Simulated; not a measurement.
**From HSE06 to G0W0: CrPbO4 (Crocoite)**

Aim: the quasiparticle gap of CrPbO4 (Crocoite), starting from HSE06.

Program: the unnamed code. Level of theory: HSE06, then G0W0 on it, plane waves, PAW. Results are calculated unless marked as measured.

**Experimental background.**

- Gap 2.3 eV: direct gap from Urbach-type edge fit; optical absorption; 300 K; bulk crystal (20 um platelet cleaved from natural crystal) (“Effects of high-pressure on the structural, vibrational, and electronic properties of monazite-type PbCrO4”, 2011, arxiv:1111.3765).

In doubt: masses and optical values from hybrid runs of this build are listed as unsure (step 3), which bears on the screening that GW takes from such a start.

## 1. The structure

The structure is monoclinic, space group P2_1/c (No. 14). The conventional cell has a = 6.790 Å, b = 7.430 Å, c = 8.718 Å, α = 90.00°, β = 127.10°, γ = 90.00°. Cr has 4 O at 1.63 to 1.66 Å nearest. Nearest to Pb lie 6 O at 2.46 to 2.73 Å. O has 1 Cr at 1.66 Å and 2 Pb at 2.46 to 2.54 Å nearest. Nearest to O lie 1 Cr at 1.64 Å and 1 Pb at 2.47 Å. Nearest to O lie 1 Cr at 1.64 Å and 1 Pb at 2.53 Å. Nearest to O lie 1 Cr at 1.63 Å and 2 Pb at 2.56 to 2.73 Å. Farther neighbours and most contacts between anions are not listed.

Geometry: measured cell, ions relaxed with LDA. The runs that relaxed it are not among those shown. Spin-orbit coupling is left out unless a step names it. The default PAW set here is soft_2. Its files were made with PBE.

## 2. The starting point: HSE06

HSE06 mixes in a quarter of exact exchange at short range.

This step: DFT, HSE06, plane waves, PAW.

The input, input.yaml:

```yaml
crystal:
  lattice:
    - [6.79, 0.0, 0.0]
    - [0.0, 7.43, 0.0]
    - [-5.2586571924, 0.0, 6.9533725059]
  atoms:
    - { symbol: Cr, position: [0.6827455781, 0.1648256637, 0.7987421291] }
    - { symbol: Cr, position: [0.3172544219, 0.6648256637, 0.7012578709] }
    - { symbol: Cr, position: [0.3172544219, 0.8351743363, 0.2012578709] }
    - { symbol: Cr, position: [0.6827455781, 0.3351743363, 0.2987421291] }
    - { symbol: Pb, position: [0.1871410961, 0.1341125341, 0.7842370291] }
    - { symbol: Pb, position: [0.8128589039, 0.6341125341, 0.7157629709] }
    - { symbol: Pb, position: [0.8128589039, 0.8658874659, 0.2157629709] }
    - { symbol: Pb, position: [0.1871410961, 0.3658874659, 0.2842370291] }
    - { symbol: O, position: [0.6494316439, 0.0945511798, 0.9623487129] }
    - { symbol: O, position: [0.3505683561, 0.5945511798, 0.5376512871] }
    - { symbol: O, position: [0.3505683561, 0.9054488202, 0.0376512871] }
    - { symbol: O, position: [0.6494316439, 0.4054488202, 0.4623487129] }
    - { symbol: O, position: [0.8549356126, 0.3467126587, 0.8754310506] }
    - { symbol: O, position: [0.1450643874, 0.8467126587, 0.6245689494] }
    - { symbol: O, position: [0.1450643874, 0.6532873413, 0.1245689494] }
    - { symbol: O, position: [0.8549356126, 0.1532873413, 0.3754310506] }
    - { symbol: O, position: [0.1828208078, 0.5129152685, 0.7454805302] }
    - { symbol: O, position: [0.8171791922, 1.0129152685, 0.7545194698] }
    - { symbol: O, position: [0.8171791922, 0.4870847315, 0.2545194698] }
    - { symbol: O, position: [0.1828208078, -0.0129152685, 0.2454805302] }
    - { symbol: O, position: [0.4038137271, 0.2105375638, 0.6106746281] }
    - { symbol: O, position: [0.5961862729, 0.7105375638, 0.8893253719] }
    - { symbol: O, position: [0.5961862729, 0.7894624362, 0.3893253719] }
    - { symbol: O, position: [0.4038137271, 0.2894624362, 0.1106746281] }
kpoints:
  mp_grid: { grid: [4, 2, 2] }
  band_path:
    path:
      - [0.0, 0.0, 0.0]
      - [0.0, 0.5, 0.0]
      - [0.0, 0.5, 0.5]
      - [0.0, 0.0, 0.5]
      - [-0.5, 0.0, 0.5]
      - [-0.5, 0.5, 0.5]
      - [-0.5, 0.5, 0.0]
      - [-0.5, 0.0, 0.0]
      - [-0.5, 0.0, 0.25]
    npoints: 1
hamiltonian:
  xc: hse06
scf:
  occupations: { method: fixed }
  n_extra_bands: 12
output:
  eigenvalues: true
```

Run with:

```console
$ dft run input.yaml --threads 16 --pin off --max-ram 82944MiB --backend cuda --events-out ev --progress --plain --runs-dir out --devices 1 --max-vram 78GiB
```

Numbers of over 12 decimals in the logs are rounded to 6 here.

Log:

```text
scf.n_extra_bands = 12 over 104 filled bands (N_el = 208.0): the run solves 116 bands
GPUs: using 1 of 1 available (devices: 1).
Engine: dft, aarch64-unknown-linux-gnu
Pseudopotentials: kind: paw
Pseudopotential: Cr, paw, valence charge 14, recommended cutoff 420 eV (normal), Cr.paw
Pseudopotential: Pb, paw, valence charge 14, recommended cutoff 420 eV (normal), Pb.paw
Pseudopotential: O, paw, valence charge 6, recommended cutoff 420 eV (normal), O.paw
Functional definition: HSE06
  parameter a = 0.25
  parameter omega = 0.11/bohr
  exchange = pbe_x - a*pbe_x_sr(omega) + a*exact_x_sr(omega)
  correlation = pbe_c
davidson cushion auto → on  (no smearing: the cushion is to keep the highest requested band from converging to the state above it; pin scf.eigensolver.cushion to override)
[...]
Crystal: 24 atoms, lattice volume = 350.796 Å³
Basis set: ecut = 420 eV, 6843 PW (Γ)
Bands: 116, of which v1, the nominal top of the filled ones, is band 104 counted from 1 (103 counted from 0)
Symmetry: 4 space group operations
Space group: P21/c (ITA 14), of the structure as read, at distance tolerance 7.1e-5 Å
k-points: 12 of 16
Non-local potential: Cr, projectors of the file, l = 0: 3, l = 1: 2, l = 2: 3, l = 3: 1
Non-local potential: Pb, projectors of the file, l = 0: 2, l = 1: 2, l = 2: 2, l = 3: 2
Non-local potential: O, projectors of the file, l = 0: 2, l = 1: 2, l = 2: 1
PAW form: soft (Blöchl's): semilocal exchange-correlation on the pseudo side does not see the compensation charge
PAW frozen core: Cr, regenerated for the run's functional, and the local potential with it (the file was generated under x = pbe(κ = 0.804, μ = 0.219515), c = pbe(β = 0.066725))
PAW frozen core: Pb, regenerated for the run's functional, and the local potential with it (the file was generated under x = pbe(κ = 0.804, μ = 0.219515), c = pbe(β = 0.066725))
PAW frozen core: O, regenerated for the run's functional, and the local potential with it (the file was generated under x = pbe(κ = 0.804, μ = 0.219515), c = pbe(β = 0.066725))
PAW one-centre angular grid: Cr, 590 points (default); XC on 64 Gauss nodes
PAW one-centre angular grid: Pb, 590 points (default); XC on 64 Gauss nodes
PAW one-centre angular grid: O, 110 points (default); XC on 96 Gauss nodes
Initial density: superposition of atomic densities (neutral atoms: chi_scale 0, normalization atom), corrected by the library's trained network
Initial wavefunctions: pseudopotential atomic-orbital guess
[...]
Functional: x = pbe(κ = 0.804, μ = 0.219515), c = pbe(β = 0.066725), warm-up for x = pbe(κ = 0.804, μ = 0.219515) + 0.25 (exact − pbe) at short range (hse, ω = 0.207870 Å⁻¹), c = pbe(β = 0.066725); HSE06 as pw.x's `hse` composes it (authors' and Libxc's form: `xc: wpbeh`)
SCF iter   1: F=—  HF=-70216.455011 eV  |F-HF|=—  |Δ(HF+E_count)|=         —  Δρ=3.83e-3  dr2=5.92e-2  ethr=1.77e-3  ⟨swp⟩=5.8  Hψ=6164  notcnv=0
preconditioner: auto → none  [insulator: Δε(μ)=1.832 eV  Ē_g=11.125 eV  n_scr=90 (ndim 8)  ℏωp=26.3 eV  f_vac=0.081]
SCF iter   2: F=—  HF=-70216.506807 eV  |F-HF|=—  |Δ(HF+E_count)|=   5.18e-2  Δρ=9.93e-3  dr2=4.14e-1  ethr=2.84e-5  ⟨swp⟩=5.0  Hψ=4741  notcnv=0
[...]
SCF iter   5: F=-70216.464189 eV  HF=-70216.463864 eV  |F-HF|=3.25e-4  |Δ(HF+E_count)|=   4.27e-4  Δρ=3.72e-4  dr2=1.78e-4  ethr=8.49e-8  ⟨swp⟩=3.8  Hψ=6887  notcnv=0
SCF 1 stopped early in 5 iterations: F = -70216.464189 eV  dr2 = 1.78e-4
  greatest PAW one-centre occupation: 1.000 electrons in one spin orbital (limit 2), on the Cr atom at site 3 (counted from 0), in its partial waves of l = 0
[...]
hybrid outer 1: dexx = +1.418e-1 eV, tail = 7.08e-4 eV
[...]
SCF 3 converged in 6 iterations: F = -70215.923327 eV  dr2 = 7.25e-8
hybrid outer 2: dexx = +2.760e-5 eV, tail = 4.89e-7 eV, Δε = 3.68e-3 eV (about 1.21e-4 eV left of the loop's levels)
[...]
E_closure    = -0.000000  (closes the sum)
  Σ components = -70215.923327   (vs F -70215.923327, Δ=1.46e-11)
--- Band table (eV; the first three rows and the last of 12) ---
  k-point 0: bands = ["-72.4767", "-72.4767", "-72.4767", "-72.4767", "-42.2562", "-42.2562", "-42.2562", "-42.2559", "-42.1833", "-42.1832", "-42.1831", "-42.1828", "-42.1762", "-42.1758", "-42.1756", "-42.1755", "-14.4254", "-14.0154", "-13.9894", "-13.9657", "-13.7589", "-13.5890", "-13.5643", "-13.5539", "-13.5357", "-13.4671", "-13.4158", "-13.4007", "-13.3660", "-13.3298", "-13.3073", "-13.2960", "-11.1678", "- [...]
  k-point 1: bands = ["-72.4767", "-72.4767", "-72.4767", "-72.4767", "-42.2563", "-42.2563", "-42.2560", "-42.2560", "-42.1832", "-42.1832", "-42.1830", "-42.1830", "-42.1760", "-42.1760", "-42.1755", "-42.1755", "-14.2397", "-14.2397", "-13.9771", "-13.9771", "-13.6465", "-13.6465", "-13.5907", "-13.5907", "-13.4705", "-13.4705", "-13.4250", "-13.4250", "-13.3567", "-13.3567", "-13.2900", "-13.2900", "-11.1629", "- [...]
  k-point 2: bands = ["-72.4767", "-72.4767", "-72.4767", "-72.4767", "-42.2562", "-42.2562", "-42.2560", "-42.2560", "-42.1832", "-42.1832", "-42.1830", "-42.1830", "-42.1759", "-42.1759", "-42.1756", "-42.1756", "-14.2596", "-14.2596", "-13.9622", "-13.9622", "-13.6190", "-13.6190", "-13.5957", "-13.5957", "-13.4619", "-13.4619", "-13.4197", "-13.4197", "-13.3753", "-13.3753", "-13.3047", "-13.3047", "-11.1554", "- [...]
  k-point 11: bands = ["-72.4767", "-72.4767", "-72.4767", "-72.4767", "-42.2563", "-42.2563", "-42.2561", "-42.2561", "-42.1831", "-42.1831", "-42.1831", "-42.1831", "-42.1759", "-42.1759", "-42.1757", "-42.1757", "-14.1251", "-14.1251", "-14.0398", "-14.0398", "-13.6728", "-13.6728", "-13.5285", "-13.5285", "-13.4747", "-13.4747", "-13.4484", "-13.4484", "-13.3691", "-13.3691", "-13.3535", "-13.3535", "-11.1555", " [...]
```

Elapsed: 28 s, on 1 × NVIDIA GB200 (shared by 2 runs) with 16 threads of Arm Neoverse V2, shared host; peak memory 2.8 GiB.

This step gave:

```
gap                     : 2.758 eV
valence top at          : k = (-0.500, 0.000, 0.250)
conduction bottom at    : Y_2
least direct gap        : 2.845 eV
exact-exchange fraction : 0.25
```

Over mesh and listed points the gap is 2.758 eV, from k = (-0.500, 0.000, 0.250) to k = (-0.500, 0.000, 0.000). The least direct gap found is 2.845 eV, at k = (-0.500, 0.000, 0.000). On the 4×2×2 mesh alone the same run gives 2.824 eV, so that mesh misses an edge of HSE06: 2.824 − 2.758 = +0.066 eV.

## 3. The quasiparticle correction

G0W0 replaces the xc potential by a self-energy built once from the orbitals of the start. Levels are corrected in the window of bands that the input names, at points of the mesh.

This step: G0W0 on HSE06, plane waves, PAW.

Changes to input.yaml since step 2:

```diff
@@ -32,20 +32,12 @@
   mp_grid: { grid: [4, 2, 2] }
-  band_path:
-    path:
-      - [0.0, 0.0, 0.0]
-      - [0.0, 0.5, 0.0]
-      - [0.0, 0.5, 0.5]
-      - [0.0, 0.0, 0.5]
-      - [-0.5, 0.0, 0.5]
-      - [-0.5, 0.5, 0.5]
-      - [-0.5, 0.5, 0.0]
-      - [-0.5, 0.0, 0.0]
-      - [-0.5, 0.0, 0.25]
-    npoints: 1
 hamiltonian:
   xc: hse06
+  pseudopotentials: { kind: paw, source: dft }
 scf:
   occupations: { method: fixed }
-  n_extra_bands: 12
-output:
-  eigenvalues: true
+gw:
+  n_empty_bands: 1463
+  ecut_chi: 150.0
+  qp_bands: [v4, c4]
+  qp_kpoints: band_edges
+  screening: { model: contour_deformation }
```

Log:

```text
GPUs: using 1 of 1 available (devices: 1).
[...]
Crystal: 24 atoms, lattice volume = 350.796 Å³
Basis set: ecut = 930 eV, 22609 PW (Γ)
Bands: 144, of which v1, the nominal top of the filled ones, is band 120 counted from 1 (119 counted from 0)
Symmetry: 4 space group operations
[...]
k-points: 12 of 16
[...]
SCF iter   1: F=—  HF=-83767.355646 eV  |F-HF|=—  |Δ(HF+E_count)|=         —  Δρ=8.68e-2  dr2=2.31e1  ethr=1.00e-1  ⟨swp⟩=3.0  Hψ=4823  notcnv=0
[...]
SCF iter   2: F=—  HF=-83781.250054 eV  |F-HF|=—  |Δ(HF+E_count)|=    1.39e1  Δρ=2.37e-1  dr2=2.15e2  ethr=9.63e-3  ⟨swp⟩=3.1  Hψ=5096  notcnv=0
[...]
SCF iter   9: F=-83763.330970 eV  HF=-83763.331166 eV  |F-HF|=1.96e-4  |Δ(HF+E_count)|=   2.85e-4  Δρ=3.35e-4  dr2=2.83e-4  ethr=1.02e-6  ⟨swp⟩=2.0  Hψ=3804  notcnv=0
SCF 1 stopped early in 9 iterations: F = -83763.330970 eV  dr2 = 2.83e-4
[...]
Exchange kernel: α = 0.2500, screened, ω = 0.2079 Å⁻¹, Wigner–Seitz truncation, v(0) = 1037.8064 eV·Å³, q-mesh 4×2×2, nearest image of the exchange supercell L = 14.86 Å, pair-density grid 45×50×60, without the augmentation charges, whose exchange is taken in its separable form by FFT convolution over the k-point mesh (sized by the pseudopotential files, 64×75×72 at the most), smooth part of the exact exchange by density-matrix convolution in up to 58.64 GiB of GPU memory as planned if the GPU has room (build and FFT work areas not counted)
Frozen-core exchange: fock
[...]
hybrid outer 1: dexx = +1.327e-1 eV, tail = 1.53e-4 eV
[...]
SCF 3 converged in 6 iterations: F = -83759.916758 eV  dr2 = 8.44e-9
[...]
4   124      9.5408   -18.2084    -5.0797   -24.1055  0.7432    10.3689    10.3581  root
     5   117      4.9544   -25.5963     3.9843   -21.7071  0.7415     5.0494     5.0496  root
     5   118      5.0870   -24.8624     3.4971   -21.3900  0.7519     5.1116     5.1116  root
     5   119      5.5041   -23.4864     2.2926   -21.0828  0.7758     5.3931     5.3932  root
     5   120      5.6315   -23.5445     2.2832   -21.1643  0.7749     5.5344     5.5346  root
     5   121      9.2761   -17.8706    -4.9646   -23.6135  0.7506    10.0633    10.0544  root
     5   122      9.3303   -18.1625    -5.0915   -24.0706  0.7460    10.1570    10.1469  root
     5   123      9.4540   -18.4970    -5.1539   -24.4938  0.7412    10.3080    10.2968  root
     5   124      9.5290   -18.0725    -5.0860   -23.9748  0.7450    10.3558    10.3453  root
     6   117      5.0641   -24.7040     3.3542   -21.3587  0.7542     5.0730     5.0730  root
     6   118      5.0641   -24.7040     3.3542   -21.3587  0.7542     5.0730     5.0730  root
     6   119      5.5143   -23.7862     2.3616   -21.3408  0.7731     5.4304     5.4305  root
     6   120      5.5143   -23.7862     2.3616   -21.3408  0.7731     5.4304     5.4305  root
     6   121      9.3392   -18.0343    -5.0263   -23.8632  0.7480    10.1516    10.1418  root
     6   122      9.3392   -18.0343    -5.0263   -23.8632  0.7480    10.1516    10.1418  root
     6   123      9.5245   -18.3267    -5.0751   -24.2334  0.7430    10.3669    10.3561  root
     6   124      9.5245   -18.3267    -5.0751   -24.2334  0.7430    10.3669    10.3561  root
     7   117      5.0287   -24.8063     3.3530   -21.4725  0.7535     5.0480     5.0480  root
     7   118      5.0287   -24.8063     3.3530   -21.4725  0.7535     5.0480     5.0480  root
     7   119      5.4912   -23.5749     2.4338   -21.0453  0.7730     5.3953     5.3955  root
     7   120      5.4912   -23.5749     2.4338   -21.0453  0.7730     5.3953     5.3955  root
     7   121      9.3223   -17.9735    -5.0469   -23.8194  0.7481    10.1310    10.1213  root
     7   122      9.3223   -17.9735    -5.0469   -23.8194  0.7481    10.1310    10.1213  root
     7   123      9.4974   -18.3563    -5.0993   -24.2864  0.7425    10.3391    10.3282  root
     7   124      9.4974   -18.3563    -5.0993   -24.2864  0.7425    10.3391    10.3282  root
     8   117      4.8657   -23.6117     2.7441   -20.7803  0.7665     4.7782     4.7783  root
     8   118      5.2189   -23.8795     2.5679   -21.2266  0.7703     5.1337     5.1338  root
     8   119      5.5010   -24.8352     3.1211   -21.7234  0.7593     5.5102     5.5102  root
     8   120      5.9266   -23.1811     2.1345   -20.8990  0.7841     5.7789     5.7792  root
     8   121      8.7775   -17.3949    -5.0051   -23.1498  0.7588     9.5346     9.5273  root
     8   122      9.3009   -17.6616    -5.1280   -23.5696  0.7499    10.0900    10.0809  root
     8   123      9.3361   -18.0175    -5.1443   -23.9821  0.7463    10.1666    10.1564  root
     8   124      9.3443   -17.6438    -5.1213   -23.5433  0.7502    10.1316    10.1225  root
     9   117      5.0550   -25.1325     3.6037   -21.5738  0.7496     5.0998     5.0999  root
     9   118      5.0550   -25.1325     3.6037   -21.5738  0.7496     5.0998     5.0999  root
     9   119      5.9460   -23.4749     2.1947   -21.1715  0.7798     5.8373     5.8374  root
     9   120      5.9460   -23.4749     2.1947   -21.1715  0.7798     5.8373     5.8374  root
     9   121      9.0648   -17.7017    -5.0480   -23.5234  0.7533     9.8469     9.8385  root
     9   122      9.0648   -17.7017    -5.0480   -23.5234  0.7533     9.8469     9.8385  root
     9   123      9.4176   -17.7595    -5.1021   -23.6525  0.7484    10.2180    10.2085  root
[...]
10   121      9.0733   -17.7576    -5.0846   -23.6206  0.7523     9.8602     9.8516  root
    10   122      9.0733   -17.7576    -5.0846   -23.6206  0.7523     9.8602     9.8516  root
    10   123      9.4170   -17.9302    -5.1230   -23.8516  0.7467    10.2252    10.2154  root
    10   124      9.4170   -17.9302    -5.1230   -23.8516  0.7467    10.2252    10.2154  root
    11   117      4.9991   -24.7082     3.2121   -21.4959  0.7562     4.9989     4.9988  root
    11   118      4.9991   -24.7082     3.2121   -21.4959  0.7562     4.9989     4.9988  root
    11   119      5.8149   -23.4290     2.2687   -21.0532  0.7781     5.7076     5.7078  root
    11   120      5.8149   -23.4290     2.2687   -21.0532  0.7781     5.7076     5.7078  root
    11   121      9.2113   -17.9266    -5.0879   -23.8053  0.7494    10.0113    10.0021  root
    11   122      9.2113   -17.9266    -5.0879   -23.8053  0.7494    10.0113    10.0021  root
    11   123      9.2632   -17.8739    -5.0429   -23.7135  0.7494    10.0693    10.0599  root
    11   124      9.2632   -17.8739    -5.0429   -23.7135  0.7494    10.0693    10.0599  root
```

The job ended after 9.9 min (1 × NVIDIA GB200 (shared by 2 runs) with 16 threads; peak memory 16 GiB; 32 min of CPU time).

Numbers from this step:

| Property | Result |
| --- | --- |
| bands summed | 1583 |
| RPA ε∞ on this mesh (eigenvalues) | 3.624, 3.837, 4.445 |
| plane waves in the screening matrix | 1459 |
| q-points in the mesh | 16 |
| G0W0 gap over the corrected points | 3.690 eV |
| k of the valence top | -0.5, 0, -0.5 |
| k of the conduction bottom | -0.5, 0, 0 |
| starting gap on the mesh | 2.831 eV |
| Z at the valence top | 0.7798 |
| Z at the conduction bottom | 0.7588 |
| least direct G0W0 gap over the corrected points | 3.748 eV |

Over 11 of 12 irreducible mesh points the G0W0 gap is 3.690 eV, from k = (-0.500, 0.000, -0.500) to k = (-0.500, 0.000, 0.000). The HSE06 gap of this run on the mesh is 2.831 eV. The two states that bound the G0W0 gap lie that far apart at the start, so the correction of the gap is 3.690 − 2.831 = +0.859 eV. The start of this run differs from the step before in files (soft_2 PAW and hard PAW) and plane-wave cutoff (420 eV and 930 eV).

Labels follow the order of the start: v1 is the top filled band, c1 the lowest empty one; levels that stay degenerate share a row, the window can cut a multiplet, doubted levels are not marked in this list, bands outside the window were not corrected, and the list may be a part of the corrected levels. Levels before and after the correction, in eV, zero at the valence-band top of each column:

```
       conduction bottom  valence top
HSE06               2.83         0.00
 G0W0               3.69         0.00
```

```
                     level  occupation  energy (eV)
HSE06        (-0.5 0 0) v3           2       -0.727
HSE06        (-0.5 0 0) v2           2       -0.445
HSE06        (-0.5 0 0) v1           2       -0.019
HSE06        (-0.5 0 0) c1           0        2.831
HSE06        (-0.5 0 0) c2           0        3.355
HSE06        (-0.5 0 0) c3           0        3.390
HSE06     (-0.5 0 -0.5) v3           2       -0.891
HSE06  (-0.5 0 -0.5) v2-v1           2        0.000
HSE06  (-0.5 0 -0.5) c1-c2           0        3.119
HSE06     (-0.5 0 -0.5) c3           0        3.472
 G0W0        (-0.5 0 0) v3           2       -0.704
 G0W0        (-0.5 0 0) v2           2       -0.327
 G0W0        (-0.5 0 0) v1           2       -0.058
 G0W0        (-0.5 0 0) c1           0        3.690
 G0W0        (-0.5 0 0) c2           0        4.243
 G0W0        (-0.5 0 0) c3           0        4.319
 G0W0     (-0.5 0 -0.5) v3           2       -0.738
 G0W0  (-0.5 0 -0.5) v2-v1           2        0.000
 G0W0  (-0.5 0 -0.5) c1-c2           0        4.001
 G0W0     (-0.5 0 -0.5) c3           0        4.371
```

The parts of the quasiparticle energy for the two states that bound the G0W0 gap, in eV on the run's own scale (QP = start + Σx + Σc − Vxc, with Σc at the quasiparticle energy):

| edge | k | band | start | Σx | Σc | Vxc | Z | QP |
| --- | --- | --- | --- | --- | --- | --- | --- | --- |
| valence top | (-0.500, 0.000, -0.500) | 119 | 5.946 | −23.475 | 2.195 | −21.172 | 0.780 | 5.837 |
| conduction bottom | (-0.500, 0.000, 0.000) | 121 | 8.777 | −17.395 | −5.005 | −23.150 | 0.759 | 9.527 |

For a hybrid start, Vxc holds its share of exact exchange.

[end of part 1 of 2]

[Paths, hosts, dates, memory and timing lines, banners, echoed tables and standing remarks are left out of the program output.]

[Logs are printed without paths, hosts, clocks, repeated set-up lines and the standing remarks that a program may print on its own settings, such as how far it seeks lower states.]

[Runs of the session that timed out or met a known fault of the program may be left out.]

[Cells called generated may have been cut or substituted from an entry of the Crystallography Open Database or the Materials Project.]

[Hosts, paths, dates, database ids (printed as entryN), source tags and the programs' standing remarks are cut or masked in the printed files.]

[Where an RPA ε∞ is given, it is that of the G0W0 mesh and is not shown converged in it. Names of k-points follow the symmetry that the program found, which can be lower than the space group named. Band edges on a path are those of the sampled points; other points can move an edge, and change direct to indirect where valleys lie close.]

[Hybrid gaps are those of their k-mesh and are not shown converged in it.]
